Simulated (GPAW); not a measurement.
**InAs: plasmons and their dispersion**

What would EELS show for InAs at finite q? The cell comes from an older database entry, whose edges can differ from later determinations, mostly by under a per cent.

Calculated with GPAW 26.7.0; DFT, LDA, plane-wave PAW (GPAW data sets), scalar-relativistic, RPA, finite momentum transfer.

This is a report of a sequence of runs, with most program output left out.

The database entry behind the starting cell differs from later determinations by our own check (about 0.4 % short), so it need not match the best structure at ambient conditions.

### Step 1. Set-up

It takes space group F-43m (No. 216, cubic). Conventional cell: a = 6.036 Å, b = 6.036 Å, c = 6.036 Å, α = 90.00°, β = 90.00°, γ = 90.00°. In has 4 As at 2.61 Å nearest. Nearest to As lie 4 In at 2.61 Å. Farther neighbours are not listed.

### Step 2. Ground state

The self-consistent density comes first; it also tells whether there is a gap, which decides the occupations and the need for a Drude term.

This step: DFT, LDA, plane-wave PAW (GPAW data sets), scalar-relativistic, ground state (GPAW 26.7.0).

Contents of gs.py:

```python
from ase import Atoms
from ase.dft.bandgap import bandgap
from gpaw import GPAW, PW, FermiDirac

atoms = Atoms(['In', 'As'],
              cell=[[0.000000000000, 3.018000000000, 3.018000000000],
                    [3.018000000000, 0.000000000000, 3.018000000000],
                    [3.018000000000, 3.018000000000, 0.000000000000]],
              scaled_positions=[[0.000000000000, 0.000000000000, 0.000000000000],
                                [0.750000000000, 0.750000000000, 0.750000000000]],
              pbc=[True, True, True])
atoms.calc = GPAW(mode=PW(400), xc='LDA', kpts={'size': (7, 7, 7), 'gamma': True},
                  occupations=FermiDirac(0.05), maxiter=150, txt='gs.txt')
print('energy (eV)', atoms.get_potential_energy())
print('Fermi level (eV)', atoms.calc.get_fermi_level())
print('valence electrons', atoms.calc.get_number_of_electrons())
print('gap (eV)', bandgap(atoms.calc, output=None)[0])
print('direct gap (eV)', bandgap(atoms.calc, direct=True, output=None)[0])
atoms.calc.write('gs.gpw')
```

Launch:

```bash
> OMP_NUM_THREADS=1 python gs.py
```

Elapsed: 4.7 s, on 1 thread of Arm Neoverse V1, shared host; peak memory 0.13 GiB.

Read-outs, printed or worked out from the files:

* energy: -9.117 eV
* Fermi energy: 4.642 eV
* electrons: 18

There are states at the Fermi level within the smearing, so the occupations stay smeared.

### Step 3. Bands for the response

The response needs many more empty bands than the density does.

This step: DFT, LDA, plane-wave PAW (GPAW data sets), scalar-relativistic, bands at fixed density (GPAW 26.7.0).

Contents of nscf.py:

```python
from ase.dft.bandgap import bandgap
from gpaw import GPAW, FermiDirac

calc = GPAW('gs.gpw').fixed_density(kpts={'size': (16, 16, 16), 'gamma': True}, nbands=43, convergence={'bands': 37},
                                    occupations=FermiDirac(0.05), txt='nscf.txt')
print('gap (eV)', bandgap(calc, output=None)[0])
print('direct gap (eV)', bandgap(calc, direct=True, output=None)[0])
print('top band over the Fermi level (eV)', min(calc.get_eigenvalues(kpt=k)[36] for k in range(len(calc.get_ibz_k_points()))) - calc.get_fermi_level())
calc.write('full.gpw', mode='all')
```

Launch:

```bash
> OMP_NUM_THREADS=1 python nscf.py
```

Elapsed: 2.2 min, on 1 thread; peak memory 0.27 GiB.

### Step 4. Loss at finite momentum

At finite momentum transfer the loss function −Im 1/ε shows plasmons and single-particle transitions.

This step: DFT, LDA, plane-wave PAW (GPAW data sets), scalar-relativistic, RPA, finite momentum transfer (GPAW 26.7.0).

Contents of eels.py:

```python
import numpy as np
from gpaw.response.df import DielectricFunction

df = DielectricFunction('full.gpw', frequencies={'type': 'nonlinear', 'domega0': 0.03, 'omega2': 8},
                        ecut=80,
                        eta=0.15,
                        nbands=37,
                        txt='df.txt')
for i, q_c in enumerate([[0.0000000000, 0.0000000000, 0.0625000000], [0.0000000000, 0.0000000000, 0.1250000000], [0.0000000000, 0.0000000000, 0.1875000000], [0.0000000000, 0.0000000000, 0.3750000000], [0.0000000000, 0.0000000000, 0.5000000000]]):
    df.get_eels_spectrum(xc='RPA', q_c=np.array(q_c), filename=f'eels_{i}.csv')
```

Launch:

```bash
> OMP_NUM_THREADS=1 python eels.py
```

Run time: 2.7 min. Hardware: 1 thread; peak memory 0.4 GiB.

This step gave:

* centre of weight of the strongest loss peak in the window: 13.72 eV

The momentum lies along (0.58, 0.58, -0.58); shown as far as the bands summed reach, 30 eV. The loss function −Im 1/ε(q,E) by energy loss; read off at these points:

```tsv
energy loss (eV)	q = 0.11 Å⁻¹	q = 0.23 Å⁻¹	q = 0.34 Å⁻¹	q = 0.68 Å⁻¹	q = 0.90 Å⁻¹
0.0	0	0	0	0	0
1.0	0.0161	0.00916	0.00491	0.00444	0.00474
2.0	0.0348	0.0259	0.0159	0.00713	0.00670
3.0	0.0727	0.0650	0.0440	0.0182	0.0171
4.0	0.0558	0.0678	0.0752	0.0485	0.0377
5.0	0.110	0.106	0.0984	0.0775	0.0766
6.0	0.125	0.117	0.124	0.114	0.0965
7.0	0.182	0.176	0.161	0.158	0.117
8.0	0.259	0.252	0.235	0.183	0.185
9.0	0.326	0.336	0.341	0.247	0.198
10.0	0.493	0.461	0.445	0.361	0.260
11.0	0.687	0.654	0.618	0.516	0.428
12.0	1.41	1.26	1.04	0.744	0.466
13.0	2.28	2.05	1.69	0.864	0.516
14.0	2.39	2.29	2.18	1.16	0.674
14.4	2.32	2.40	2.35	1.30	0.772
15.0	1.79	1.78	1.80	1.38	0.928
15.5	1.37	1.43	1.49	1.50	1.03
16.0	1.17	1.23	1.31	1.39	1.16
17.0	1.14	1.18	1.26	1.50	1.18
18.0	0.893	0.906	0.935	1.23	1.17
19.0	0.761	0.805	0.851	1.06	1.10
20.0	0.843	0.859	0.891	1.04	1.14
21.0	0.663	0.664	0.674	0.811	1.01
22.0	0.503	0.512	0.541	0.671	0.882
23.0	0.482	0.498	0.519	0.614	0.775
24.0	0.352	0.359	0.367	0.447	0.571
25.0	0.363	0.363	0.366	0.403	0.476
26.0	0.379	0.367	0.364	0.384	0.436
27.0	0.429	0.422	0.422	0.461	0.510
28.0	0.341	0.341	0.338	0.351	0.379
29.0	0.333	0.325	0.317	0.305	0.325
```

The loss function −Im 1/ε(q,E) (q = 0.11 Å⁻¹) has its highest peak at 14.0 eV.

### Step 5. Results

```
centre of weight of the strongest loss peak in the window (loss at finite momentum, q = 0.11 per Å) : 13.7 eV
```

**Reading.** At q = 0.11 Å⁻¹ the loss function has distinct maxima near 14.1 eV, 19.8 eV and 26.4 eV. Loss at finite momentum: the centre of weight of the main loss peak, taken over the points above half height, moves from 13.7 eV at q = 0.11 Å⁻¹ to 14.2 eV at 0.34 Å⁻¹. Heights and fine structure depend on the k-mesh and the broadening typed. The window ends at 30 eV, and stronger loss can lie above it. 

[Machine, clock and banner lines and Python warnings are left out of the logs.]

[Logs are printed without paths, hosts, clocks, repeated set-up lines and the standing remarks that a program may print on its own settings, such as how far it seeks lower states.]

[Hosts, paths, dates, database ids (printed as entryN), source tags and the programs' standing remarks are cut or masked in the printed files.]
